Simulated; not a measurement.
# BaCo2As2: Hubbard U from linear response, part 2 of 2

Aim: a Hubbard U for Co in BaCo2As2 from linear response.

functionals named at each step; plane waves, collinear spin, no spin–orbit coupling.

So far. Step 4 (PBE, one cell): U on Co is 6.83 eV. All images of the site are shifted together here, so the value is not converged.

## 5. PBE, q-mesh 2×2×2

Level of this step: PBE with U on Co d by linear response, ortho-atomic projectors.

A mesh of wavevectors stands for a supercell in which the shifted site is farther from its images.

input.yaml

```yaml
crystal:
  lattice:
    - [-2.000967843, 2.000967843, 6.195605627]
    - [2.000967843, -2.000967843, 6.195605627]
    - [2.000967843, 2.000967843, -6.195605627]
  atoms:
    - { symbol: Ba, position: [0.0, 0.0, 0.0] }
    - { symbol: Co, position: [0.75, 0.25, 0.5], spin: 0.6 }
    - { symbol: Co, position: [0.25, 0.75, 0.5], spin: 0.6 }
    - { symbol: As, position: [0.65708188, 0.65708188, 0.0] }
    - { symbol: As, position: [0.34291812, 0.34291812, 0.0] }
magnetization:
  spin_polarized: true
kpoints:
  mp_grid: { grid: [10, 10, 10] }
hamiltonian:
  xc: pbe
  hubbard:
    sites: [{ species: Co, l: d, u_eff: linear-response }]
    projectors: ortho-atomic
    lr: { qmesh: [2, 2, 2] }
scf:
  occupations: { method: fermi_dirac, width: 0.1 }
output:
  eigenvalues: true
```

On the command line:

```bash
dft run input.yaml --threads 4 --pin off --max-ram 8192MiB --backend cpu --events-out ev --progress --plain --runs-dir out
```

Numbers of over 12 decimals in the logs are rounded to 6 here.

Output:

```text
[...]
LR-U cycle 1: input U_eff = [0.000, 0.000] eV
Crystal: 5 atoms, lattice volume = 99.226 Å³
Basis set: ecut = 420 eV, 1953 PW (Γ), FFT grids on a1+a3, a2+a3, a3
Bands: 46, of which v1, the nominal top of the filled ones, is band 37 counted from 1 (36 counted from 0)
Symmetry: 16 space group operations
[...]
k-points: 102 of 1000
[...]
Starting moments: Σ|m| = 1.2 μB on 2 of 5 sites
[...]
SCF iter  25: F=-25917.252354 eV  HF=-25917.252354 eV  |F-HF|=1.09e-11  |Δ(HF+E_count)|=  7.28e-12  Δρ=3.83e-8 (↑1.77e-8 ↓3.83e-8)  dr2=1.93e-12  dr2_m=1.80e-13  M=1.005 μB ∫|m|=1.099 μB  ethr=1.57e-12 (applied; sched 1.00e-12)  ⟨swp⟩=2.0  Hψ=17309  notcnv=0
SCF 1 converged in 25 iterations: F = -25917.252354 eV  dr2 = 1.93e-12
[...]
LR-U reference ψ shed before the perturbed-orbit SCFs — 0.27 GiB of wavefunction and exchange-operator storage released
NSCF: frozen V_eff on 102 k-points
[...]
DFPT response loops at q = (0, -0.5, 0) (fractional): preconditioner auto → Kerker (q_TF=auto, 2.598 Å⁻¹) (partly filled bands, converged f_vac=0.001); β = 1.00, the filter's whole step (`scf.mixing.beta` (0.30) is not read by the response loops under this deck's `scf.mixing.preconditioner`; to damp them name `kerker` or `kerker_dos`, under which they read `scf.mixing.beta`, and type it under 1.00, their step now; both keys bind the ground state too); Broyden in place of MSR1
[...]
LR-U cycle 1: largest |computed − input| of the U and V asked for = 6.8195 eV
LR-U result after 1 cycle(s), on the 2×2×2 q mesh at shift [0, 0, 0]:
[...]
q = [0.0000, 0.0000, 0.0000], weight 0.1250: sites [1] shifted on 102 pairs of k-points with 46 bands, 11 passes, the loops' stops and last bands leave some 5.1e-5 eV⁻¹ in χ
[...]
SCF 2 converged in 25 iterations: F = -25908.734403 eV  dr2 = 1.19e-8
[...]
Symmetry: 4 space group operations
k-points: 282 of 1000
[...]
SCF 3 converged in 7 iterations: F = -25909.685548 eV  dr2 = 6.08e-9
[...]
SCF 4 converged in 2 iterations: F = -25909.685548 eV  dr2 = 3.64e-9
Symmetry: 2 space group operations
k-points: 504 of 1000
[...]
SCF 5 converged in 2 iterations: F = -25909.685548 eV  dr2 = 2.19e-8
SCF converged after 2 iterations
Magnetization: 3.8237 μB (38.9119 up, 35.0881 down)
Absolute magnetization: 4.0757 μB (∫|ρ↑−ρ↓|, with the PAW one-centre terms)
[...]
Per-site moments (μB) at R_I (Å): [(0.024399, 1.416765), (1.805983, 0.952287), (1.805983, 0.952287), (-0.025234, 0.952287), (-0.025234, 0.952287)]
Free energy (F): -25909.685548 eV
[...]
Internal energy: -25909.624767 eV  (E = F + TS)
E sigma→0 (E₀):  -25909.655157 eV
Entropy (-TS):   -0.060782 eV (-12.156 meV/atom)
Fermi energy:    12.715597 eV
[...]
--- Band table (eV; the first three rows and the last of 564) ---
  k-point 0 ↑: bands = [... 33 lower, 8.1175, 9.6599, 10.0356, 10.3629, 13.2334, 13.9084, 14.2671, 14.7343, ... 5 higher]
  k-point 1 ↑: bands = [... 33 lower, 8.0603, 9.7236, 9.8875, 10.1883, 12.8927, 13.2375, 14.4332, 14.5842, ... 5 higher]
  k-point 2 ↑: bands = [... 33 lower, 8.2123, 9.5840, 9.6886, 9.8075, 12.2439, 12.4545, 14.0466, 15.5316, ... 5 higher]
  k-point 281 ↓: bands = [... 33 lower, 11.8062, 12.0413, 13.6108, 13.7286, 14.4652, 15.0741, 15.9159, 16.6895, ... 5 higher]
Occupation matrices written to <dir>
```

Run time: 19 min. Hardware: 4 threads of Arm Neoverse V2, shared host; peak memory 7 GiB.

The response of each shell:

```csv
site,electrons,χ₀ (1/eV),χ (1/eV),U (eV)
Co2 and 1 alike,8.075,-1.221,-0.1312,6.82
```

For Co2 the on-site elements alone give 1/χ₀ − 1/χ = 6.80 eV, the inverses of the full matrices 6.79 eV, and the program reports 6.82 eV, after an interpolation towards a dense mesh that it makes on unshifted meshes and on single cells of several shells. The state, moments and gap printed next belong to the closing SCF at this U.

This step gave:

* magnetization: 3.824 μB
* final state: ferromagnetic
* largest moment: 1.806 μB

U on Co is 6.82 eV here against 6.83 eV (-0.2 %) in the run that differs in the way the response is sampled alone (PBE, one cell), at 1.7 times its CPU time.

The run warns that the state on which the response was measured is in doubt.

## 6. PBE, shifted q-mesh 2×2×2

A mesh of wavevectors stands for a supercell in which the shifted site is farther from its images; shifted off q = 0, it leaves out the wavevector at which all images move together.

input.yaml: that of step 5 with these lines changed.

```diff
@@ -14,3 +14,3 @@
 kpoints:
-  mp_grid: { grid: [10, 10, 10] }
+  mp_grid: { grid: [12, 12, 12] }
 hamiltonian:
@@ -20,3 +20,3 @@
     projectors: ortho-atomic
-    lr: { qmesh: [2, 2, 2] }
+    lr: { qmesh: [2, 2, 2], qmesh_shift: [0.5, 0.5, 0.5] }
 scf:
```

Output:

```text
basis.fft_grid_basis auto: the FFT boxes are laid along the combinations [[1, 0, 1], [0, 1, 1], [0, 0, 1]] of the cell's own vectors, 4.002, 4.002 and 6.811 Å long. The dense box has 27×27×48 points. Along the cell's own vectors, as sized, it would have 48×48×48, 3.16 times as many. Of the 16 symmetry operations that the crystal satisfies within crystal.symmetry.tolerance (time reversal apart; of a slab, those that k [...]
[...]
E_nonlocal   = -364.707291
  E_hartree    = 6582.248687
  E_xc         = -646.280203
  E_vxc        = -707.142122  (∫ρ·V_xc dr)
  E_paw        = -11935.152502  (= ΣΔE_a)
  E_vpaw       = -564.185932  (= ΣTr[D̂ρ^β])
  E_aug_tail   = 0.000217  (compensation charges beyond the density's cutoff)
  E_ewald      = -6934.794207
  E_smearing   = -0.117245  (= −TS)
  E_closure    = 0.000000  (closes the sum)
  Σ components = -25917.252264   (vs F -25917.252264, Δ=0.00e0)
End of that report.
Error: SIGTERM received: cancelled by the caller ahead of an NSCF pass
[key lines of the parts left out:]
Magnetization: 1.0100 μB (37.5050 up, 36.4950 down)
Free energy (F): -25917.252264 eV
Fermi energy:    12.774995 eV
```

It took 17 min on 4 threads; peak memory 5.7 GiB.

The run was stopped unfinished when the time set aside for it ran out, so what it printed is not taken as a result.

## 7. All values together

```csv
run,k-mesh,state of the response,U(Co) (eV),largest moment at that U (μB),CPU time
PBE,11×11×11,-,0,0.49,1.9 min
"PBE, one cell",10×10×10,chosen order,6.83,1.81,43 min
"PBE, q-mesh 2×2×2",10×10×10,chosen order,6.82,1.81,74 min
```

## 8. Outcome

```yaml
u_co_one_shot_value_on_the_finest_mesh: 6.82 eV
range_of_u_co_over_these_recipes: 6.82 to 6.83 eV
```

Linear response puts U for Co in BaCo2As2 at 6.8 eV (PBE, q-mesh 2×2×2), and the recipes tried spread from 6.8 to 6.8 eV. The cheapest one-shot value (PBE, one cell) is 6.83 eV and that on the finest mesh (PBE, q-mesh 2×2×2) 6.82 eV, +0.2 % apart, at 1.7 times the CPU time. Every run warned that its reference state is in doubt. The magnetic states on which the responses were measured: chosen order; 2 starts finished among the 2 run to choose the order.

[Logs and program files are shortened in this print: banners, set-up blocks, solver, clock and traceback lines can be left out without a mark of their own.]

[Logs are printed without paths, hosts, clocks, repeated set-up lines and the standing remarks that a program may print on its own settings, such as how far it seeks lower states.]

[Hosts, paths, dates, database ids (printed as entryN), source tags and the programs' standing remarks are cut or masked in the printed files.]

[Where a cell is said to come from a database of computed structures, the database is the Materials Project.]
